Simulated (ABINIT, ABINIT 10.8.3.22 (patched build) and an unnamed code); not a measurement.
# Excitons of RbBr (Pm-3m): kernels and approximations

Wanted: excitons and ε₂ of RbBr (Pm-3m), with cost.

Method: LDA and many-body steps on it, plane waves, in ABINIT 10.8.3.22 (patched build) and the unnamed code.

## 1. The starting structure

It takes space group Pm-3m (No. 221, cubic). The conventional cell has a = 4.126 Å, b = 4.126 Å, c = 4.126 Å, α = 90.00°, β = 90.00°, γ = 90.00°. Rb has 8 Br at 3.57 Å nearest. Nearest to Br lie 8 Rb at 3.57 Å. Farther neighbours and most contacts between anions are not listed.

The cell and positions are those that the Materials Project relaxed with its own functionals (PBE, PBE+U or r2SCAN), kept fixed. This is not the form that RbBr usually takes at ambient conditions.

## 2. Empty states on the mesh, 4×4×4 mesh, 46 bands

This step: ABINIT 10.8.3.22 (patched build); DFT, LDA, plane waves, norm-conserving pseudopotentials.

The sums over transitions need many empty states on a uniform mesh; this step solves for them.

run.abi

```
acell 3*1.0 Angstrom
rprim 
  4.126077300000 0.000000000000 0.000000000000
  0.000000000000 4.126077300000 0.000000000000
  0.000000000000 0.000000000000 4.126077300000
ntypat 2
znucl 37 35
natom 2
typat 1 2
xred 
  0.000000000000 0.000000000000 0.000000000000
  0.500000000000 0.500000000000 0.500000000000
pp_dirpath "pseudos"
pseudos "Rb.upf, Br.upf"
ecut 18
ngkpt 4 4 4
nshiftk 1
shiftk 0 0 0
kptopt 1
chksymbreak 0
iscf -2
irdden 1
istwfk *1
nband 46
nbdbuf 4
tolwfr 1e-09
nstep 60
prtvol 0
indata_prefix "in"
outdata_prefix "out"
tmpdata_prefix "tmp"
```

Launch:

```bash
> abinit run.abi > log
```

Numbers of over 12 decimals in the logs are rounded to 6 here.

The program printed:

```text
.Version 10.8.3.22 of ABINIT. v10.8.2 released Aug 2026.

 Symmetries : space group Pm -3 m (#221); Bravais cP (primitive cubic)
[... echo of the input left out ...]
== DATASET  1 ==================================================================
-   mpi_nproc: 1, omp_nthreads: -1 (-1 if OMP is not activated)

--- !DatasetInfo
iteration_state: {dtset: 1, }
dimensions: {natom: 2, nkpt: 10, mband: 46, nsppol: 1, nspinor: 1, nspden: 1, mpw: 1750, }
cutoff_energies: {ecut:  18.0, pawecutdg:  -1.0, }
[...]
0.60908    0.72510    0.79240    0.87118    0.87118    0.94962    0.94962    0.94962
   1.05291    1.05291    1.12456    1.13399    1.13399    1.13399    1.20032    1.20032
   1.20032    1.30568    1.30568    1.30569    1.34455    1.34488
 prteigrs : prtvol=0 or 1, do not print more k-points.

== END DATASET(S) ==============================================================
================================================================================

 -outvars: echo values of variables after computation  --------
            nband          46
             nkpt          10
          spgroup         221
 [... the other variables as echoed above ...]

 Calculation completed.
```

Elapsed: 11 s, on 1 MPI rank of Arm Neoverse V2, shared host; peak memory 0.06 GiB.

Numbers from this step:

* gap: 3.673 eV
* k of the valence top: 0.5, 0.5, 0
* k of the conduction bottom: 0, 0, 0
* least direct gap: 3.832 eV
* k points computed: 10
* lowest point of the top converged band, above the valence top: 30.42 eV

On this mesh the gap is 3.673 eV.

The density comes from a self-consistent run that is not shown.

## 3. Screening, 4×4×4 mesh, 42 bands, screening to 98 eV

The RPA dielectric matrix is built and inverted for each q.

This step: RPA screening on LDA, plane waves, norm-conserving pseudopotentials.

Edit run.abi of step 2 so:

```diff
@@ -20,10 +20,11 @@
 chksymbreak 0
-iscf -2
-irdden 1
 istwfk *1
-nband 46
-nbdbuf 4
-tolwfr 1e-09
-nstep 60
-prtvol 0
+occopt 1
+irdwfk 1
+optdriver 3
+nband 42
+ecuteps 3.6
+inclvkb 2
+awtr 1
+symchi 1
 indata_prefix "in"
```

Launch:

```bash
> abinit run.abi > log
```

The program printed:

```text
.Version 10.8.3.22 of ABINIT. v10.8.2 released Aug 2026.

 Symmetries : space group Pm -3 m (#221); Bravais cP (primitive cubic)
[... echo of the input left out ...]
== DATASET  1 ==================================================================
-   mpi_nproc: 1, omp_nthreads: -1 (-1 if OMP is not activated)

--- !DatasetInfo
iteration_state: {dtset: 1, }
dimensions: {natom: 2, nkpt: 10, mband: 42, nsppol: 1, nspinor: 1, nspden: 1, mpw: 1750, }
cutoff_energies: {ecut:  18.0, pawecutdg:  -1.0, }
[...]
--------------------------------------------------------------------------------
[... chi0 elements left out ...]
 For q-point:  0.000010 0.000020 0.000030
  dielectric constant =   2.8529
  dielectric constant without local fields =   3.3855

  Average fulfillment of the sum rule on Im[epsilon] for q-point    1 :     60.30  [%]
[... wings left out ...]
  q-point number  2        q = ( 0.250000, 0.000000, 0.000000) [r.l.u.]
--------------------------------------------------------------------------------
[... chi0 elements left out ...]
  Average fulfillment of the sum rule on Im[epsilon] for q-point    2 :     83.31  [%]

 [... 8 further q-points ...]
```

Wall time 16 s (1 MPI rank); peak memory 0.16 GiB.

Numbers from this step:

```yaml
eps_infinity_with_local_fields_on_this_mesh_along_the_program_s_q_direction: 2.853
the_same_without_local_fields: 3.385
plasma_frequency: 17.72 eV
plane_waves_in_the_screening_matrix: 171
```

Local fields lower ε∞ by 16 %. On a Γ-centred mesh this coarse the value itself is usually too large, while a short band sum pulls it down.

## 4. Self-energy, 4×4×4 mesh, 42 bands, screening to 98 eV

The self-energy is evaluated for the states that the input lists, and the levels follow from it, in one-shot runs by the linearised quasiparticle equation.

This step: G0W0 on LDA, plane waves, norm-conserving pseudopotentials.

Edit run.abi of step 3 so:

```diff
@@ -23,8 +23,17 @@
 irdwfk 1
-optdriver 3
+optdriver 4
 nband 42
+gwcalctyp 0
+ecutsigx 18
+symsigma 1
+nkptgw 2
+kptgw 
+  0.5000000000 0.5000000000 0.0000000000
+  0.0000000000 0.0000000000 0.0000000000
+bdgw 
+  6 10
+  6 11
 ecuteps 3.6
-inclvkb 2
-awtr 1
-symchi 1
+irdscr 1
+ppmodel 1
 indata_prefix "in"
```

Launch:

```bash
> abinit run.abi > log
```

The program printed:

```text
.Version 10.8.3.22 of ABINIT. v10.8.2 released Aug 2026.

 Symmetries : space group Pm -3 m (#221); Bravais cP (primitive cubic)
[... echo of the input left out ...]
== DATASET  1 ==================================================================
-   mpi_nproc: 1, omp_nthreads: -1 (-1 if OMP is not activated)

--- !DatasetInfo
iteration_state: {dtset: 1, }
dimensions: {natom: 2, nkpt: 10, mband: 42, nsppol: 1, nspinor: 1, nspden: 1, mpw: 1750, }
cutoff_energies: {ecut:  18.0, pawecutdg:  -1.0, }
[...]
Band     E0 <VxcDFT>   SigX SigC(E0)      Z dSigC/dE  Sig(E)    E-E0       E
[...]
10   5.256  -7.801  -3.306  -2.756   0.858  -0.165  -6.308   1.492   6.749
       11   5.256  -7.801  -3.306  -2.756   0.858  -0.165  -6.308   1.492   6.749

== END DATASET(S) ==============================================================
================================================================================

 -outvars: echo values of variables after computation  --------
           etotal      0.0000000000E+00
            nband          42
             nkpt          10
          spgroup         221
 [... the other variables as echoed above ...]

 Calculation completed.
```

It took 9.2 s on 1 MPI rank; peak memory 0.18 GiB.

Numbers from this step:

| Quantity | Value |
| --- | --- |
| G0W0 gap on the points computed | 6.093 eV |
| starting gap on the mesh | 3.673 eV |
| k of the valence top | 0.5, 0.5, 0 |
| k of the conduction bottom | 0, 0, 0 |
| least direct G0W0 gap on the computed points | 6.273 eV |

The gap on the mesh goes from 3.67 eV to 6.09 eV, a correction of +2.42 eV.

The gap opens by 2.420 eV; the next steps shift the empty bands rigidly by 2.420 eV.

## 5. Excitons

Optical absorption needs the electron-hole interaction, solved here in a basis of vertical transitions on the mesh.

This step: Bethe-Salpeter equation on LDA with a scissors shift, plane waves, norm-conserving pseudopotentials.

Edit run.abi of step 4 so:

```diff
@@ -23,17 +23,17 @@
 irdwfk 1
-optdriver 4
-nband 42
-gwcalctyp 0
-ecutsigx 18
-symsigma 1
-nkptgw 2
-kptgw 
-  0.5000000000 0.5000000000 0.0000000000
-  0.0000000000 0.0000000000 0.0000000000
-bdgw 
-  6 10
-  6 11
+optdriver 99
+bs_calctype 1
+mbpt_sciss 2.420 eV
+bs_loband 6
+nband 14
+bs_exchange_term 1
+bs_coulomb_term 11
+bs_coupling 0
+bs_algorithm 1
+bs_freq_mesh 0 12 0.1 eV
+zcut 0.15 eV
 ecuteps 3.6
+ecutwfn 12
+inclvkb 2
 irdscr 1
-ppmodel 1
 indata_prefix "in"
```

Launch:

```bash
> abinit run.abi > log
```

The program printed:

```text
.Version 10.8.3.22 of ABINIT. v10.8.2 released Aug 2026.

 Symmetries : space group Pm -3 m (#221); Bravais cP (primitive cubic)
[... echo of the input left out ...]
== DATASET  1 ==================================================================
-   mpi_nproc: 1, omp_nthreads: -1 (-1 if OMP is not activated)

--- !DatasetInfo
iteration_state: {dtset: 1, }
dimensions: {natom: 2, nkpt: 10, mband: 14, nsppol: 1, nspinor: 1, nspden: 1, mpw: 968, }
cutoff_energies: {ecut:  12.0, pawecutdg:  -1.0, }
electrons: {nelect:   1.60000000E+01, charge:   0.00000000E+00, occopt:   1.00000000E+00, tsmear:   1.00000000E-02, }

 Exciton: Calculation of dielectric properties by solving the Bethe-Salpeter equation
 in frequency domain and reciprocal space on a transitions basis set.
 Based on a program developed by L. Reining, V. Olevano, F. Sottile,
 S. Albrecht, and G. Onida. Incorporated in ABINIT by M. Giantomassi.

.Using double precision arithmetic ; gwpc =  8

[... cell and pseudopotentials left out ...]
--------------------------------------------------------------------------------

 ==== K-mesh for the wavefunctions ====
 Number of points in the irreducible wedge :    10
[... list of points left out ...]
 Together with 48 symmetry operations and time-reversal symmetry
 yields    64 points in the full Brillouin Zone.

 ==== Q-mesh for the screening function ====
 Number of points in the irreducible wedge :    10
[... list of points left out ...]
 Together with 48 symmetry operations and time-reversal symmetry
 yields    64 points in the full Brillouin Zone.

 vcoul_init : cutoff-mode = AUXILIARY_FUNCTION
 q-points for optical limit:   1
     1)      0.000010    0.000020    0.000030
 setmesh: FFT mesh size selected  =    20x   20x   20
          total number of points  =         8000

 ==== Fundamental parameters for the solution of the Bethe-Salpeter equation: ====
 Algorithm: Direct diagonalization.
 Dimension of the v, W matrices,  npweps  = 171
 Cutoff for the wavefunctions,    npwwfn  = 925
 Number of k-points in the IBZ,   nkibz   = 10
 Highest empty band included,     nband   = 14
 === Spin UP ===
 Number of resonant transitions          1152
 Lowest occupied state                   6
 Highest occupied state                  8
 Lowest unoccupied state                 9
 Highest unoccupied state                14
 Minimum frequency [eV]           Emin    =   0.00
 Maximum frequency [eV]           Emax    =  12.00
 Frequency step [eV]              dE      =   0.10
 Lorentzian broadening [eV]       eta     =   0.15
 RPA L0 with KS energies and KS wavefunctions
 Scissors operator energy [eV] =          2.42
 Local fields effects (v term) included
 Excitonic effects (W term) included
 Full W_GG' included
 W is read from an external SCR file
 Resonant-only calculation (Hermitian case)

 Calculating epsilon_Macro(q-->0,w), along the following directions:
 q = (  1.240956  0.000000  0.000000) [r.l.u.]
 q = (  0.000000  1.240956  0.000000) [r.l.u.]
 q = (  0.000000  0.000000  1.240956) [r.l.u.]
 q = (  1.240956  0.000000  0.000000) [r.l.u.]
 q = (  0.000000  1.240956  0.000000) [r.l.u.]
 q = (  0.000000  0.000000  1.240956) [r.l.u.]
 Number of electrons calculated from density =   15.9962; Expected =   16.0000
 average of density, n =  0.033745
 r_s =    1.9197
 omega_plasma =   17.7199 [eV]

. Writing resonant excitonic Hamiltonian on file out_BSR; file size=   0.01 [Gb].
 Direct diagonalization of the resonant excitonic Hamiltonian, Matrix size= 1152
. Using LAPACK sequential version.
 Excitonic eigenvalues in eV up to n=   32
   5.34562   5.34569   5.34577   6.49205   6.49330   6.49417   6.52320   6.52947
   6.53123   6.76245   6.76250   6.76307   6.76329   6.76397   6.76413   6.79471
   6.79477   6.79490   6.93229   6.93300   6.93325   6.98685   6.98690   6.98713
   7.24603   7.24762   7.24812   7.28076   7.28346   7.28505   7.30999   7.31452

 First excitonic eigenvalue=    5.35 [eV]
 Last  excitonic eigenvalue=   13.87 [eV]

 GW  direct gap       6.25  0.00 [eV]
 EXC direct gap       5.35  0.00 [eV]
 EXC binding energy   0.91  0.00 [eV]

 Excitonic eigenvalues up to the GW energy gap [eV]
  1 (  5.35  0.00)
  2 (  5.35  0.00)
  3 (  5.35  0.00)

 Macroscopic dielectric function:
 omega [eV] <KS_RPA_nlf>  <GW_RPA_nlf>  <BSE>
   0.0000   2.6740   0.0000   2.2385   0.0000   2.4538   0.0000
   0.1000   2.6744   0.0012   2.2386   0.0004   2.4540   0.0008
   0.2000   2.6756   0.0023   2.2391   0.0009   2.4548   0.0015
   0.3000   2.6775   0.0035   2.2398   0.0013   2.4560   0.0023
   0.4000   2.6803   0.0047   2.2408   0.0017   2.4578   0.0031
   0.5000   2.6838   0.0059   2.2421   0.0022   2.4601   0.0039
   0.6000   2.6881   0.0071   2.2437   0.0026   2.4630   0.0047
   0.7000   2.6933   0.0084   2.2456   0.0031   2.4663   0.0055
   0.8000   2.6993   0.0097   2.2478   0.0035   2.4703   0.0063
   0.9000   2.7062   0.0110   2.2503   0.0040   2.4747   0.0071

 Writing KS-RPA macroscopic dielectric function without local fields to file: out_RPA_NLF_MDF
 Writing GW-RPA macroscopic dielectric function without local fields to file: out_GW_NLF_MDF
 Writing EXC Macroscopic dielectric function to file: out_EXC_MDF

== END DATASET(S) ==============================================================
================================================================================

 -outvars: echo values of variables after computation  --------
           etotal      0.0000000000E+00
            nband          14
             nkpt          10
          spgroup         221
 [... the other variables as echoed above ...]

 Calculation completed.
```

The job ended after 51 s (1 MPI rank; peak memory 0.09 GiB).

Numbers from this step:

```
direct gap of the transition levels                            : 6.252 eV
transitions in the window                                      : 1152
first strong exciton (over a fiftieth of the strongest listed) : 5.346 eV
lowest state                                                   : 5.346 eV
binding of the lowest state below the direct gap               : 0.9060 eV
Coulomb term of one mesh cell                                  : 0.8685 eV
```

The binding is 1.0 times the screened Coulomb term of one mesh cell (0.87 eV), so it is not shown settled.

The lowest state lies at 5.346 eV, 0.906 eV under the direct gap.

Lines within 3 meV are set at the lowest of them, and the highest group, which the list may cut short, is left out. Lines of the exciton spectrum (strongest = 100):

| position (eV) | lines merged | oscillator strength, relative |
| --- | --- | --- |
| 5.346 | 3 | 44 |
| 6.492 | 3 | 100 |
| 6.523 | 1 | 0.0 |
| 6.529 | 2 | 0.1 |
| 6.763 | 6 | 0.0 |

The ε₂ has structure finer than the step of the table below, so its rows give means over 0.5 eV, whole bins alone (the curve runs from 0 to 11.9 eV). Peaks (eV: height): BSE 5.30: 2.86, 6.50: 7.02, 7.60: 3.31, 9.40: 3.73, 10.40: 4.53; no electron-hole interaction 6.30: 1.08, 7.60: 2.66, 9.00: 5.42, 9.70: 3.72, 10.20: 4.85, 11.10: 4.75, 11.70: 3.82; Kohn-Sham, no shift 3.80: 1.12, 5.20: 2.72, 6.50: 5.36, 7.30: 3.81, 7.80: 4.80, 8.70: 4.77, 9.30: 3.91.

Mean over the three Cartesian directions of q; broadening 0.15 eV; transition window only. Limits: finite bands, cutoff and mesh; no spin-orbit coupling; coarse k mesh; exciton not shown settled in the k mesh. Table of ε₂ by photon energy; means over each step:

| photon energy (eV) | BSE | no electron-hole interaction | Kohn-Sham, no shift |
| --- | --- | --- | --- |
| 0.5 | 0.00390 | 0.00218 | 0.00592 |
| 1.0 | 0.00802 | 0.00444 | 0.0125 |
| 1.5 | 0.0127 | 0.00692 | 0.0204 |
| 2.0 | 0.0185 | 0.00971 | 0.0311 |
| 2.5 | 0.0260 | 0.0129 | 0.0482 |
| 3.0 | 0.0366 | 0.0169 | 0.0870 |
| 3.5 | 0.0536 | 0.0220 | 0.353 |
| 4.0 | 0.0854 | 0.0290 | 0.657 |
| 4.5 | 0.171 | 0.0394 | 0.320 |
| 5.0 | 0.830 | 0.0576 | 1.37 |
| 5.5 | 1.76 | 0.104 | 2.32 |
| 6.0 | 1.06 | 0.491 | 3.82 |
| 6.5 | 4.47 | 0.551 | 4.64 |
| 7.0 | 2.53 | 0.361 | 3.20 |
| 7.5 | 2.98 | 1.66 | 3.51 |
| 8.0 | 2.41 | 2.50 | 3.39 |
| 8.5 | 2.05 | 3.99 | 3.46 |
| 9.0 | 2.38 | 4.40 | 3.37 |
| 9.5 | 2.91 | 3.31 | 3.02 |
| 10.0 | 2.11 | 3.65 | 1.82 |
| 10.5 | 3.68 | 3.05 | 0.760 |
| 11.0 | 3.07 | 3.75 | 0.357 |
| 11.5 | 2.30 | 3.28 | 0.119 |

## 6. Triplet (no exchange term)

Edit run.abi of step 5 so:

```diff
@@ -27,4 +27,4 @@
 bs_loband 6
-nband 14
-bs_exchange_term 1
+nband 11
+bs_exchange_term 0
 bs_coulomb_term 11
@@ -32,3 +32,3 @@
 bs_algorithm 1
-bs_freq_mesh 0 12 0.1 eV
+bs_freq_mesh 0 10 0.1 eV
 zcut 0.15 eV
```

Launch:

```bash
> abinit run.abi > log
```

The program printed:

```text
.Version 10.8.3.22 of ABINIT. v10.8.2 released Aug 2026.

 Symmetries : space group Pm -3 m (#221); Bravais cP (primitive cubic)
[... echo of the input left out ...]
== DATASET  1 ==================================================================
-   mpi_nproc: 1, omp_nthreads: -1 (-1 if OMP is not activated)

--- !DatasetInfo
iteration_state: {dtset: 1, }
dimensions: {natom: 2, nkpt: 10, mband: 11, nsppol: 1, nspinor: 1, nspden: 1, mpw: 968, }
cutoff_energies: {ecut:  12.0, pawecutdg:  -1.0, }
electrons: {nelect:   1.60000000E+01, charge:   0.00000000E+00, occopt:   1.00000000E+00, tsmear:   1.00000000E-02, }

 Exciton: Calculation of dielectric properties by solving the Bethe-Salpeter equation
 in frequency domain and reciprocal space on a transitions basis set.
 Based on a program developed by L. Reining, V. Olevano, F. Sottile,
 S. Albrecht, and G. Onida. Incorporated in ABINIT by M. Giantomassi.

.Using double precision arithmetic ; gwpc =  8

[... cell and pseudopotentials left out ...]
--------------------------------------------------------------------------------

 ==== K-mesh for the wavefunctions ====
 Number of points in the irreducible wedge :    10
[... list of points left out ...]
 Together with 48 symmetry operations and time-reversal symmetry
 yields    64 points in the full Brillouin Zone.

 ==== Q-mesh for the screening function ====
 Number of points in the irreducible wedge :    10
[... list of points left out ...]
 Together with 48 symmetry operations and time-reversal symmetry
 yields    64 points in the full Brillouin Zone.

 vcoul_init : cutoff-mode = AUXILIARY_FUNCTION
 q-points for optical limit:   1
     1)      0.000010    0.000020    0.000030
 setmesh: FFT mesh size selected  =    20x   20x   20
[...]
q = (  0.000000  0.000000  1.240956) [r.l.u.]
 Number of electrons calculated from density =   15.9962; Expected =   16.0000
 average of density, n =  0.033745
 r_s =    1.9197
 omega_plasma =   17.7199 [eV]

. Writing resonant excitonic Hamiltonian on file out_BSR; file size=   0.00 [Gb].
 Direct diagonalization of the resonant excitonic Hamiltonian, Matrix size= 576
. Using LAPACK sequential version.
 Excitonic eigenvalues in eV up to n=   32
   5.31539   5.31570   5.31597   6.40788   6.41007   6.41108   6.51991   6.53193
   6.53534   6.75022   6.75030   6.75075   6.76751   6.76798   6.76801   6.78917
   6.78923   6.78938   6.89397   6.89420   6.89439   6.98124   6.98141   6.98162
   7.22221   7.22424   7.22467   7.27431   7.28887   7.28973   7.30883   7.30918

 First excitonic eigenvalue=    5.32 [eV]
 Last  excitonic eigenvalue=   11.14 [eV]

 GW  direct gap       6.25  0.00 [eV]
 EXC direct gap       5.32  0.00 [eV]
 EXC binding energy   0.94  0.00 [eV]

 Excitonic eigenvalues up to the GW energy gap [eV]
  1 (  5.32  0.00)
  2 (  5.32  0.00)
  3 (  5.32  0.00)

 Macroscopic dielectric function:
 omega [eV] <KS_RPA_nlf>  <GW_RPA_nlf>  <BSE>
   0.0000   2.2917   0.0000   1.9356   0.0000   2.1889   0.0000
   0.1000   2.2920   0.0010   1.9357   0.0004   2.1892   0.0008
   0.2000   2.2930   0.0021   1.9361   0.0007   2.1899   0.0016
[...]
0.8000   2.3140   0.0086   1.9435   0.0030   2.2057   0.0064
   0.9000   2.3201   0.0098   1.9456   0.0034   2.2103   0.0073

 Writing KS-RPA macroscopic dielectric function without local fields to file: out_RPA_NLF_MDF
 Writing GW-RPA macroscopic dielectric function without local fields to file: out_GW_NLF_MDF
 Writing EXC Macroscopic dielectric function to file: out_EXC_MDF

== END DATASET(S) ==============================================================
================================================================================

 -outvars: echo values of variables after computation  --------
           etotal      0.0000000000E+00
            nband          11
             nkpt          10
          spgroup         221
 [... the other variables as echoed above ...]

 Calculation completed.
```

Run time: 14 s. Hardware: 1 MPI rank; peak memory 0.08 GiB.

The lowest triplet lies at 5.315 eV; without spin-orbit coupling triplets are dark, so no spectrum is read.

(Part 1 of 3 ends here.)

[Paths, hosts, dates, memory and timing lines, banners, echoed tables and standing remarks are left out of the program output.]

[Logs are printed without paths, hosts, clocks, repeated set-up lines and the standing remarks that a program may print on its own settings, such as how far it seeks lower states.]

[Runs of the session that timed out or met a known fault of the program may be left out.]

[Hosts, paths, dates, database ids (printed as entryN), source tags and the programs' standing remarks are cut or masked in the printed files.]

[G0W0 gaps are taken among the corrected bands and points alone; a level outside them can change the order at an edge.]

[Where the unnamed code stands beside ABINIT at settings called matched, ABINIT's density can come from a denser mesh and the files from another edition; pairs whose starting gaps differed by over 0.03 eV were left out, so agreement reads better than it is.]
